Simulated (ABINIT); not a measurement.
# MgS (F-43m): one start, several treatments of the self-energy, part 2 of 2

How much does the gap of MgS (F-43m) depend on the approximation to the self-energy?

ABINIT 10.8.3.22 (patched build); LDA and many-body steps on it, plane waves. Known limits of the many-body steps: not at the basis limit; coarse k mesh.

So far. Step 6 (G0W0, von der Linden-Horsch plasmon pole): Against G0W0 in ABINIT (4×4×4 mesh, 42 bands, screening to 122.5 eV, Godby-Needs plasmon pole), the gap moves by +0.081 eV. Step 7 (G0W0, Engel-Farid plasmon pole): Against G0W0 in ABINIT (4×4×4 mesh, 42 bands, screening to 122.5 eV, Godby-Needs plasmon pole), the gap moves by +0.049 eV.

## Step 8: One-shot SEX

This step: one-shot SEX on LDA, plane waves, norm-conserving pseudopotentials.

run.abi

```
acell 3*1.0 Angstrom
rprim 
  -0.000000000000 2.833120046800 2.833120046800
  2.833120046800 -0.000000000000 2.833120046800
  2.833120046800 2.833120046800 -0.000000000000
ntypat 2
znucl 12 16
natom 2
typat 1 2
xred 
  0.000000000000 0.000000000000 0.000000000000
  0.750000000000 0.750000000000 0.750000000000
pp_dirpath "pseudos"
pseudos "Mg.upf, S.upf"
ecut 38
ngkpt 4 4 4
nshiftk 1
shiftk 0 0 0
kptopt 1
chksymbreak 0
istwfk *1
occopt 1
irdwfk 1
optdriver 4
nband 42
gwcalctyp 6
ecutsigx 38
symsigma 1
nkptgw 1
kptgw 
  0.0000000000 0.0000000000 0.0000000000
bdgw 
  6 12
ecuteps 4.5
irdscr 1
indata_prefix "in"
outdata_prefix "out"
tmpdata_prefix "tmp"
```

The run is started by

```console
abinit run.abi > log
```

Numbers of over 12 decimals in the logs are rounded to 6 here.

Output:

```text
.Version 10.8.3.22 of ABINIT. v10.8.2 released Aug 2026.

 Symmetries : space group F-4 3 m (#216); Bravais cF (face-center cubic)
[... echo of the input left out ...]
== DATASET  1 ==================================================================
-   mpi_nproc: 1, omp_nthreads: -1 (-1 if OMP is not activated)

--- !DatasetInfo
iteration_state: {dtset: 1, }
dimensions: {natom: 2, nkpt: 8, mband: 42, nsppol: 1, nspinor: 1, nspden: 1, mpw: 3479, }
cutoff_energies: {ecut:  38.0, pawecutdg:  -1.0, }
[...]
10   9.041 -10.175  -4.841   1.995   1.000   0.000  -2.846   7.328  16.369
       11   9.041 -10.175  -4.841   1.995   1.000   0.000  -2.846   7.328  16.369
       12   9.041 -10.175  -4.841   1.995   1.000   0.000  -2.846   7.328  16.369

== END DATASET(S) ==============================================================
================================================================================

 -outvars: echo values of variables after computation  --------
           etotal      0.0000000000E+00
            nband          42
             nkpt           8
          spgroup         216
 [... the other variables as echoed above ...]

 Calculation completed.
```

The job ended after 2.1 s (1 MPI rank of Arm Neoverse V2, shared host; peak memory 0.22 GiB).

This step gave:

```yaml
quasiparticle_gap_on_the_points_computed: 3.663 eV
starting_gap_on_the_mesh: 3.165 eV
k_of_the_valence_top: 0, 0, 0
k_of_the_conduction_bottom: 0, 0, 0
least_direct_quasiparticle_gap_on_the_computed_points: 3.663 eV
```

Against G0W0 in ABINIT (4×4×4 mesh, 42 bands, screening to 122.5 eV, Godby-Needs plasmon pole), the gap moves by −1.269 eV.

## Step 9: One-shot COHSEX

This step: one-shot COHSEX on LDA, plane waves, norm-conserving pseudopotentials.

Edit run.abi of step 8 so:

```diff
@@ -25,3 +25,3 @@
 nband 42
-gwcalctyp 6
+gwcalctyp 7
 ecutsigx 38
```

The run is started by

```console
abinit run.abi > log
```

Output:

```text
.Version 10.8.3.22 of ABINIT. v10.8.2 released Aug 2026.

 Symmetries : space group F-4 3 m (#216); Bravais cF (face-center cubic)
[... echo of the input left out ...]
== DATASET  1 ==================================================================
-   mpi_nproc: 1, omp_nthreads: -1 (-1 if OMP is not activated)

--- !DatasetInfo
iteration_state: {dtset: 1, }
dimensions: {natom: 2, nkpt: 8, mband: 42, nsppol: 1, nspinor: 1, nspden: 1, mpw: 3479, }
cutoff_energies: {ecut:  38.0, pawecutdg:  -1.0, }
[...]
10   9.041 -10.175  -4.841  -5.102   1.000   0.000  -9.944   0.231   9.272
       11   9.041 -10.175  -4.841  -5.102   1.000   0.000  -9.944   0.231   9.272
       12   9.041 -10.175  -4.841  -5.102   1.000   0.000  -9.944   0.231   9.272

== END DATASET(S) ==============================================================
================================================================================

 -outvars: echo values of variables after computation  --------
           etotal      0.0000000000E+00
            nband          42
             nkpt           8
          spgroup         216
 [... the other variables as echoed above ...]

 Calculation completed.
```

Wall time 2.1 s (1 MPI rank); peak memory 0.22 GiB.

Numbers from this step:

- quasiparticle gap on the points computed: 6.145 eV
- starting gap on the mesh: 3.165 eV
- k of the valence top: 0, 0, 0
- k of the conduction bottom: 0, 0, 0
- least direct quasiparticle gap on the computed points: 6.145 eV

Against G0W0 in ABINIT (4×4×4 mesh, 42 bands, screening to 122.5 eV, Godby-Needs plasmon pole), the gap moves by +1.213 eV.

## Step 10: One-shot Hartree-Fock

This step: one-shot Hartree-Fock on LDA, plane waves, norm-conserving pseudopotentials.

Edit run.abi of step 9 so:

```diff
@@ -24,4 +24,4 @@
 optdriver 4
-nband 42
-gwcalctyp 7
+nband 12
+gwcalctyp 5
 ecutsigx 38
@@ -33,4 +33,4 @@
   6 12
-ecuteps 4.5
-irdscr 1
+ixc_sigma 40
+fftgw 31
 indata_prefix "in"
```

The run is started by

```console
abinit run.abi > log
```

Output:

```text
.Version 10.8.3.22 of ABINIT. v10.8.2 released Aug 2026.

 Symmetries : space group F-4 3 m (#216); Bravais cF (face-center cubic)
[... echo of the input left out ...]
== DATASET  1 ==================================================================
-   mpi_nproc: 1, omp_nthreads: -1 (-1 if OMP is not activated)

--- !DatasetInfo
iteration_state: {dtset: 1, }
dimensions: {natom: 2, nkpt: 8, mband: 12, nsppol: 1, nspinor: 1, nspden: 1, mpw: 3479, }
cutoff_energies: {ecut:  38.0, pawecutdg:  -1.0, }
[...]
10   9.041 -10.175  -4.841   0.000   1.000   0.000  -4.841   5.333  14.375
       11   9.041 -10.175  -4.841   0.000   1.000   0.000  -4.841   5.333  14.375
       12   9.041 -10.175  -4.841   0.000   1.000   0.000  -4.841   5.333  14.375

== END DATASET(S) ==============================================================
================================================================================

 -outvars: echo values of variables after computation  --------
           etotal      0.0000000000E+00
            nband          12
             nkpt           8
          spgroup         216
 [... the other variables as echoed above ...]

 Calculation completed.
```

Run time: 1.9 s. Hardware: 1 MPI rank; peak memory 0.2 GiB.

Numbers from this step:

* quasiparticle gap on the points computed: 10.81 eV
* starting gap on the mesh: 3.165 eV
* k of the valence top: 0, 0, 0
* k of the conduction bottom: 0, 0, 0
* least direct quasiparticle gap on the computed points: 10.81 eV

Against G0W0 in ABINIT (4×4×4 mesh, 42 bands, screening to 122.5 eV, Godby-Needs plasmon pole), the gap moves by +5.874 eV.

## Step 11: Screening, 4×4×4 mesh, 42 bands, screening to 122.5 eV

This step: RPA screening on LDA, plane waves, norm-conserving pseudopotentials.

Edit run.abi of step 10 so:

```diff
@@ -23,14 +23,14 @@
 irdwfk 1
-optdriver 4
-nband 12
-gwcalctyp 5
-ecutsigx 38
-symsigma 1
-nkptgw 1
-kptgw 
-  0.0000000000 0.0000000000 0.0000000000
-bdgw 
-  6 12
-ixc_sigma 40
-fftgw 31
+optdriver 3
+nband 42
+ecuteps 4.5
+inclvkb 2
+awtr 1
+symchi 1
+gwcalctyp 2
+nfreqre 16
+freqremax 40 eV
+nfreqim 8
+spmeth 1
+nomegasf 120
 indata_prefix "in"
```

The run is started by

```console
abinit run.abi > log
```

Output:

```text
.Version 10.8.3.22 of ABINIT. v10.8.2 released Aug 2026.

 Symmetries : space group F-4 3 m (#216); Bravais cF (face-center cubic)
[... echo of the input left out ...]
== DATASET  1 ==================================================================
-   mpi_nproc: 1, omp_nthreads: -1 (-1 if OMP is not activated)

--- !DatasetInfo
iteration_state: {dtset: 1, }
dimensions: {natom: 2, nkpt: 8, mband: 42, nsppol: 1, nspinor: 1, nspden: 1, mpw: 3479, }
cutoff_energies: {ecut:  38.0, pawecutdg:  -1.0, }
electrons: {nelect:   1.60000000E+01, charge:   0.00000000E+00, occopt:   1.00000000E+00, tsmear:   1.00000000E-02, }

 SCREENING: Calculation of the susceptibility and dielectric matrices

 Based on a program developped by R.W. Godby, V. Olevano, G. Onida, and L. Reining.
 Incorporated in ABINIT by V. Olevano, G.-M. Rignanese, and M. Torrent.
.Using double precision arithmetic ; gwpc =  8

[... cell and pseudopotentials left out ...]
--------------------------------------------------------------------------------

 ==== K-mesh for the wavefunctions ====
 Number of points in the irreducible wedge :     8
[... list of points left out ...]
 Together with 24 symmetry operations and time-reversal symmetry
 yields    64 points in the full Brillouin Zone.

 ==== Q-mesh for the screening function ====
 Number of points in the irreducible wedge :     8
[... list of points left out ...]
 Together with 24 symmetry operations and time-reversal symmetry
 yields    64 points in the full Brillouin Zone.

 setmesh: FFT mesh size selected  =    27x   27x   27
          total number of points  =        19683

 vcoul_init : cutoff-mode = AUXILIARY_FUNCTION
 q-points for optical limit:   1
     1)      0.000010    0.000020    0.000030

- screening: taking advantage of time-reversal symmetry
- Maximum band index for partially occupied states nbvw = 8
- Remaining bands to be divided among processors   nbcw = 34
- Number of bands treated by each node ~34

 Number of electrons calculated from density =   16.0000; Expected =   16.0000
 average of density, n =  0.052131
 r_s =    1.6606
 omega_plasma =   22.0244 [eV]

 calculating chi0 at frequencies [eV] :
  1    0.000000E+00    0.000000E+00
  2    2.666667E+00    0.000000E+00
  3    5.333333E+00    0.000000E+00
[...]
23    0.000000E+00    5.609241E+01
 24    0.000000E+00    7.897872E+01

--------------------------------------------------------------------------------
  q-point number  1        q = ( 0.000000, 0.000000, 0.000000) [r.l.u.]
--------------------------------------------------------------------------------
[... chi0 elements left out ...]
  [... further frequencies ...]

 No. of calculated frequencies >  15, stop printing
 For q-point:  0.000010 0.000020 0.000030
  dielectric constant =   4.3990
  dielectric constant without local fields =   5.1855

  Average fulfillment of the sum rule on Im[epsilon] for q-point    1 :     40.27  [%]
[... wings left out ...]
  q-point number  2        q = ( 0.250000, 0.000000, 0.000000) [r.l.u.]
--------------------------------------------------------------------------------
[... chi0 elements left out ...]
  [... further frequencies ...]

 No. of calculated frequencies >  15, stop printing
  Average fulfillment of the sum rule on Im[epsilon] for q-point    2 :     51.38  [%]

 [... 6 further q-points ...]
```

Wall time 20 s (1 MPI rank); peak memory 0.23 GiB.

This step gave:

```
ε∞ with local fields, on this mesh, along the program's q direction : 4.399
the same without local fields                                       : 5.186
plasma frequency                                                    : 22.02 eV
plane waves in the screening matrix                                 : 137
```

## Step 12: G0W0, contour deformation

This step: G0W0 on LDA, plane waves, norm-conserving pseudopotentials.

Edit run.abi of step 11 so:

```diff
@@ -23,14 +23,14 @@
 irdwfk 1
-optdriver 3
+optdriver 4
 nband 42
+gwcalctyp 2
+ecutsigx 38
+symsigma 1
+nkptgw 1
+kptgw 
+  0.0000000000 0.0000000000 0.0000000000
+bdgw 
+  6 12
 ecuteps 4.5
-inclvkb 2
-awtr 1
-symchi 1
-gwcalctyp 2
-nfreqre 16
-freqremax 40 eV
-nfreqim 8
-spmeth 1
-nomegasf 120
+irdscr 1
 indata_prefix "in"
```

The run is started by

```console
abinit run.abi > log
```

Output:

```text
.Version 10.8.3.22 of ABINIT. v10.8.2 released Aug 2026.

 Symmetries : space group F-4 3 m (#216); Bravais cF (face-center cubic)
[... echo of the input left out ...]
== DATASET  1 ==================================================================
-   mpi_nproc: 1, omp_nthreads: -1 (-1 if OMP is not activated)

--- !DatasetInfo
iteration_state: {dtset: 1, }
dimensions: {natom: 2, nkpt: 8, mband: 42, nsppol: 1, nspinor: 1, nspden: 1, mpw: 3479, }
cutoff_energies: {ecut:  38.0, pawecutdg:  -1.0, }
[...]
7   1.305 -12.870 -16.221   2.204   0.761  -0.314 -13.743  -0.873   0.432
[...]
12   9.041 -10.175  -4.841  -3.611   0.788  -0.270  -8.818   1.357  10.398
       12   0.000   0.000   0.000  -0.001   0.000   0.000  -0.001  -0.001  -0.001

== END DATASET(S) ==============================================================
================================================================================

 -outvars: echo values of variables after computation  --------
           etotal      0.0000000000E+00
            nband          42
             nkpt           8
          spgroup         216
 [... the other variables as echoed above ...]

 Calculation completed.
```

Run time: 3.4 s. Hardware: 1 MPI rank; peak memory 0.27 GiB.

Numbers from this step:

```
G0W0 gap on the points computed              : 4.912 eV
starting gap on the mesh                     : 3.165 eV
k of the valence top                         : 0, 0, 0
k of the conduction bottom                   : 0, 0, 0
least direct G0W0 gap on the computed points : 4.912 eV
```

Against G0W0 in ABINIT (4×4×4 mesh, 42 bands, screening to 122.5 eV, Godby-Needs plasmon pole), the gap moves by −0.020 eV.

## Step 13: Screening, 4×4×4 mesh, 42 bands, screening to 122.5 eV

This step: RPA screening on LDA, plane waves, norm-conserving pseudopotentials.

Edit run.abi of step 12 so:

```diff
@@ -23,14 +23,11 @@
 irdwfk 1
-optdriver 4
+optdriver 3
 nband 42
-gwcalctyp 2
-ecutsigx 38
-symsigma 1
-nkptgw 1
-kptgw 
-  0.0000000000 0.0000000000 0.0000000000
-bdgw 
-  6 12
 ecuteps 4.5
-irdscr 1
+inclvkb 2
+awtr 1
+symchi 1
+gwcalctyp 1
+nfreqre 0
+nfreqim 16
 indata_prefix "in"
```

The run is started by

```console
abinit run.abi > log
```

Output:

```text
.Version 10.8.3.22 of ABINIT. v10.8.2 released Aug 2026.

 Symmetries : space group F-4 3 m (#216); Bravais cF (face-center cubic)
[... echo of the input left out ...]
== DATASET  1 ==================================================================
-   mpi_nproc: 1, omp_nthreads: -1 (-1 if OMP is not activated)

--- !DatasetInfo
iteration_state: {dtset: 1, }
dimensions: {natom: 2, nkpt: 8, mband: 42, nsppol: 1, nspinor: 1, nspden: 1, mpw: 3479, }
cutoff_energies: {ecut:  38.0, pawecutdg:  -1.0, }
[...]
No. of calculated frequencies >  15, stop printing
 For q-point:  0.000010 0.000020 0.000030
  dielectric constant =   4.3681
  dielectric constant without local fields =   5.1463

  Average fulfillment of the sum rule on Im[epsilon] for q-point    1 :     40.27  [%]
[... wings left out ...]
  q-point number  2        q = ( 0.250000, 0.000000, 0.000000) [r.l.u.]
--------------------------------------------------------------------------------
[... chi0 elements left out ...]
  [... further frequencies ...]

 No. of calculated frequencies >  15, stop printing
  Average fulfillment of the sum rule on Im[epsilon] for q-point    2 :     51.38  [%]

 [... 6 further q-points ...]
```

The job ended after 28 s (1 MPI rank; peak memory 0.19 GiB).

Numbers from this step:

- ε∞ with local fields, on this mesh, along the program's q direction: 4.368
- the same without local fields: 5.146
- plasma frequency: 22.02 eV
- plane waves in the screening matrix: 137

## Step 14: G0W0, analytic continuation

This step: G0W0 on LDA, plane waves, norm-conserving pseudopotentials.

Edit run.abi of step 13 so:

```diff
@@ -23,11 +23,16 @@
 irdwfk 1
-optdriver 3
+optdriver 4
 nband 42
+gwcalctyp 1
+ecutsigx 38
+symsigma 1
+nkptgw 1
+kptgw 
+  0.0000000000 0.0000000000 0.0000000000
+bdgw 
+  6 12
 ecuteps 4.5
-inclvkb 2
-awtr 1
-symchi 1
-gwcalctyp 1
-nfreqre 0
-nfreqim 16
+irdscr 1
+nomegasi 12
+omegasimax 25 eV
 indata_prefix "in"
```

The run is started by

```console
abinit run.abi > log
```

Output:

```text
.Version 10.8.3.22 of ABINIT. v10.8.2 released Aug 2026.

 Symmetries : space group F-4 3 m (#216); Bravais cF (face-center cubic)
[... echo of the input left out ...]
== DATASET  1 ==================================================================
-   mpi_nproc: 1, omp_nthreads: -1 (-1 if OMP is not activated)

--- !DatasetInfo
iteration_state: {dtset: 1, }
dimensions: {natom: 2, nkpt: 8, mband: 42, nsppol: 1, nspinor: 1, nspden: 1, mpw: 3479, }
cutoff_energies: {ecut:  38.0, pawecutdg:  -1.0, }
[...]
7  -1.583 -12.870 -16.221   2.184   0.768  -0.301 -13.754  -0.884  -2.467
[...]
12   6.154 -10.175  -4.841  -3.481   0.836  -0.186  -8.671   1.504   7.658
       12   0.000   0.000   0.000  -0.222  -0.074  -0.105  -0.352  -0.352  -0.352

== END DATASET(S) ==============================================================
================================================================================

 -outvars: echo values of variables after computation  --------
           etotal      0.0000000000E+00
            nband          42
             nkpt           8
          spgroup         216
 [... the other variables as echoed above ...]

 Calculation completed.
```

Elapsed: 3.8 s, on 1 MPI rank; peak memory 0.25 GiB.

This step gave:

| Property | Result |
| --- | --- |
| G0W0 gap on the points computed | 4.905 eV |
| starting gap on the mesh | 3.165 eV |
| k of the valence top | 0, 0, 0 |
| k of the conduction bottom | 0, 0, 0 |
| least direct G0W0 gap on the computed points | 4.905 eV |

Against G0W0 in ABINIT (4×4×4 mesh, 42 bands, screening to 122.5 eV, Godby-Needs plasmon pole), the gap moves by −0.027 eV.

## Step 15: Side by side

Times are wall times on 1 MPI rank of Arm Neoverse V2, shared host, good to a factor of about two. A run's time includes the screening step that it read.

```
                                     run   mesh  bands  screening cutoff (eV)  DFT gap (eV)  gap on the mesh (eV)  direct (eV)  ε∞ used   time
          G0W0, Godby-Needs plasmon pole  4×4×4     42                  122.5         3.165                 4.932        4.932     4.37   17 s
      G0W0, Hybertsen-Louie plasmon pole  4×4×4     42                  122.5         3.165                 5.100        5.100     4.37   17 s
G0W0, von der Linden-Horsch plasmon pole  4×4×4     42                  122.5         3.165                 5.013        5.013     4.37   16 s
          G0W0, Engel-Farid plasmon pole  4×4×4     42                  122.5         3.165                 4.981        4.981     4.37   16 s
                            one-shot SEX  4×4×4     42                  122.5         3.165                 3.663        3.663     4.37   15 s
                         one-shot COHSEX  4×4×4     42                  122.5         3.165                 6.145        6.145     4.37   15 s
                   one-shot Hartree-Fock  4×4×4      -                      -         3.165                10.806       10.806        -  1.9 s
               G0W0, contour deformation  4×4×4     42                  122.5         3.165                 4.912        4.912     4.40   24 s
             G0W0, analytic continuation  4×4×4     42                  122.5         3.165                 4.905        4.905     4.37   32 s
```

## Step 16: What came out

```
G0W0, Godby-Needs plasmon pole           : 4.932 eV
G0W0, Hybertsen-Louie plasmon pole       : 5.100 eV
G0W0, von der Linden-Horsch plasmon pole : 5.013 eV
G0W0, Engel-Farid plasmon pole           : 4.981 eV
one-shot SEX                             : 3.663 eV
one-shot COHSEX                          : 6.145 eV
one-shot Hartree-Fock                    : 10.806 eV
G0W0, contour deformation                : 4.912 eV
G0W0, analytic continuation              : 4.905 eV
known limits                             : not at the basis limit; coarse k mesh
```

**Reading.** G0W0, Hybertsen-Louie plasmon pole: +0.168 eV against G0W0, Godby-Needs plasmon pole. G0W0, von der Linden-Horsch plasmon pole: +0.081 eV against G0W0, Godby-Needs plasmon pole. G0W0, Engel-Farid plasmon pole: +0.049 eV against G0W0, Godby-Needs plasmon pole. One-shot SEX: −1.269 eV against G0W0, Godby-Needs plasmon pole. One-shot COHSEX: +1.213 eV against G0W0, Godby-Needs plasmon pole. One-shot Hartree-Fock: +5.874 eV against G0W0, Godby-Needs plasmon pole. G0W0, contour deformation: −0.020 eV against G0W0, Godby-Needs plasmon pole. G0W0, analytic continuation: −0.027 eV against G0W0, Godby-Needs plasmon pole. Bare exchange alone opens the gap to 10.81 eV; against G0W0, correlation takes back 5.87 eV. Static COHSEX lies above G0W0: it lacks the factor Z and overstates the Coulomb hole of the filled states. Bands and cutoff are finite, so the gap is not at the basis limit. The miss can reach some tenths of an eV and take either sign; the mesh is an error of its own. In the G0W0 runs levels were corrected at 1 k point alone, so a gap called «on the mesh» is the least over those, and an edge elsewhere would be missed. The 4×4×4 mesh is coarse for this cell, which bears on the long-range parts of exchange and screening.

[Paths, hosts, dates, memory and timing lines, banners, echoed tables and standing remarks are left out of the program output.]

[Logs are printed without paths, hosts, clocks, repeated set-up lines and the standing remarks that a program may print on its own settings, such as how far it seeks lower states.]

[Runs of the session that timed out or met a known fault of the program may be left out.]

[Hosts, paths, dates, database ids (printed as entryN), source tags and the programs' standing remarks are cut or masked in the printed files.]

[G0W0 gaps are taken among the corrected bands and points alone; a level outside them can change the order at an edge.]

[Where the unnamed code stands beside ABINIT at settings called matched, ABINIT's density can come from a denser mesh and the files from another edition; pairs whose starting gaps differed by over 0.03 eV were left out, so agreement reads better than it is.]
